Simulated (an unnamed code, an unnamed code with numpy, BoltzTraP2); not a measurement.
Records of electronic-structure calculations.

```json
{"subject": "What limits the mobility in ZnCdSe2", "lattice_ang": [[4.1236, -0.0, 0.0], [-2.0618, 3.5711, -0.0], [0.0, -0.0, 6.8312]], "atoms": [["Zn", 1.0, 1.0, 0.0012], ["Cd", 0.6667, 0.3333, 0.4933], ["Se", 0.6667, 0.3333, 0.1093], ["Se", 1.0, 0.0, 0.6442]], "method": "DFT PBEsol, scalar-relativistic, plane waves, PAW", "program": "unnamed code and the unnamed code with numpy post-processing", "settings_of_one_run": "cutoff 420 eV, 12×12×6 k-mesh, fixed occupations", "cost": "3 runs, 19 min in all on 2 threads of AMD EPYC 7R43, shared host (the runs of this entry)", "notes": "The continuum model cannot tell whether a carrier traps itself on a few atoms, as holes do in many halides and oxides. Two models stand side by side: the polaron model dresses the carrier and counts polar modes alone, while the relaxation-time model keeps the bare mass and adds acoustic and impurity scattering, so their mobilities need not agree. Hellwarth’s formula also reads low where kT is well under the phonon energy, by about 3kT/2ħω. These are closed-form models on parabolic, isotropic bands, good for trends. They leave out intervalley, optical deformation and piezoelectric scattering, so where polar coupling is weak the mobilities can be several times too high, for holes up to ten times. Semilocal functionals usually give gaps that are too small, and light masses that are too light along with them. Spin–orbit coupling is left out, which can shift and split bands of the heavier elements. The field response is not converged on this k-mesh.", "results": {"electron_polaron": "α = 0.223, binding 6.1 meV, Hellwarth mobility (polar modes) 2290 cm²/Vs at 300 K", "hole_polaron": "α = 0.832, binding 23 meV, Hellwarth mobility (polar modes) 37.8 cm²/Vs at 300 K", "electron_mobility_model_300_k_1e17_cm_minus3": "2030 cm²/Vs", "hole_mobility_model_300_k_1e17_cm_minus3": "43.2 cm²/Vs", "electron_hydrogenic_level": "8.23 meV, effective-mass donor or acceptor, conductivity mass and static constant", "electron_bohr_radius": "81.2 Å", "froehlich_estimate_of_the_gap_shift": "-28.7 meV, zero-point, weak-coupling estimate"}}
```

[Launcher and loader lines and one remark on files are left out of these logs.]

[Logs are printed without paths, hosts, clocks, repeated set-up lines and the standing remarks that a program may print on its own settings, such as how far it seeks lower states.]

[Hosts, paths, dates, database ids (printed as entryN), source tags and the programs' standing remarks are cut or masked in the printed files.]
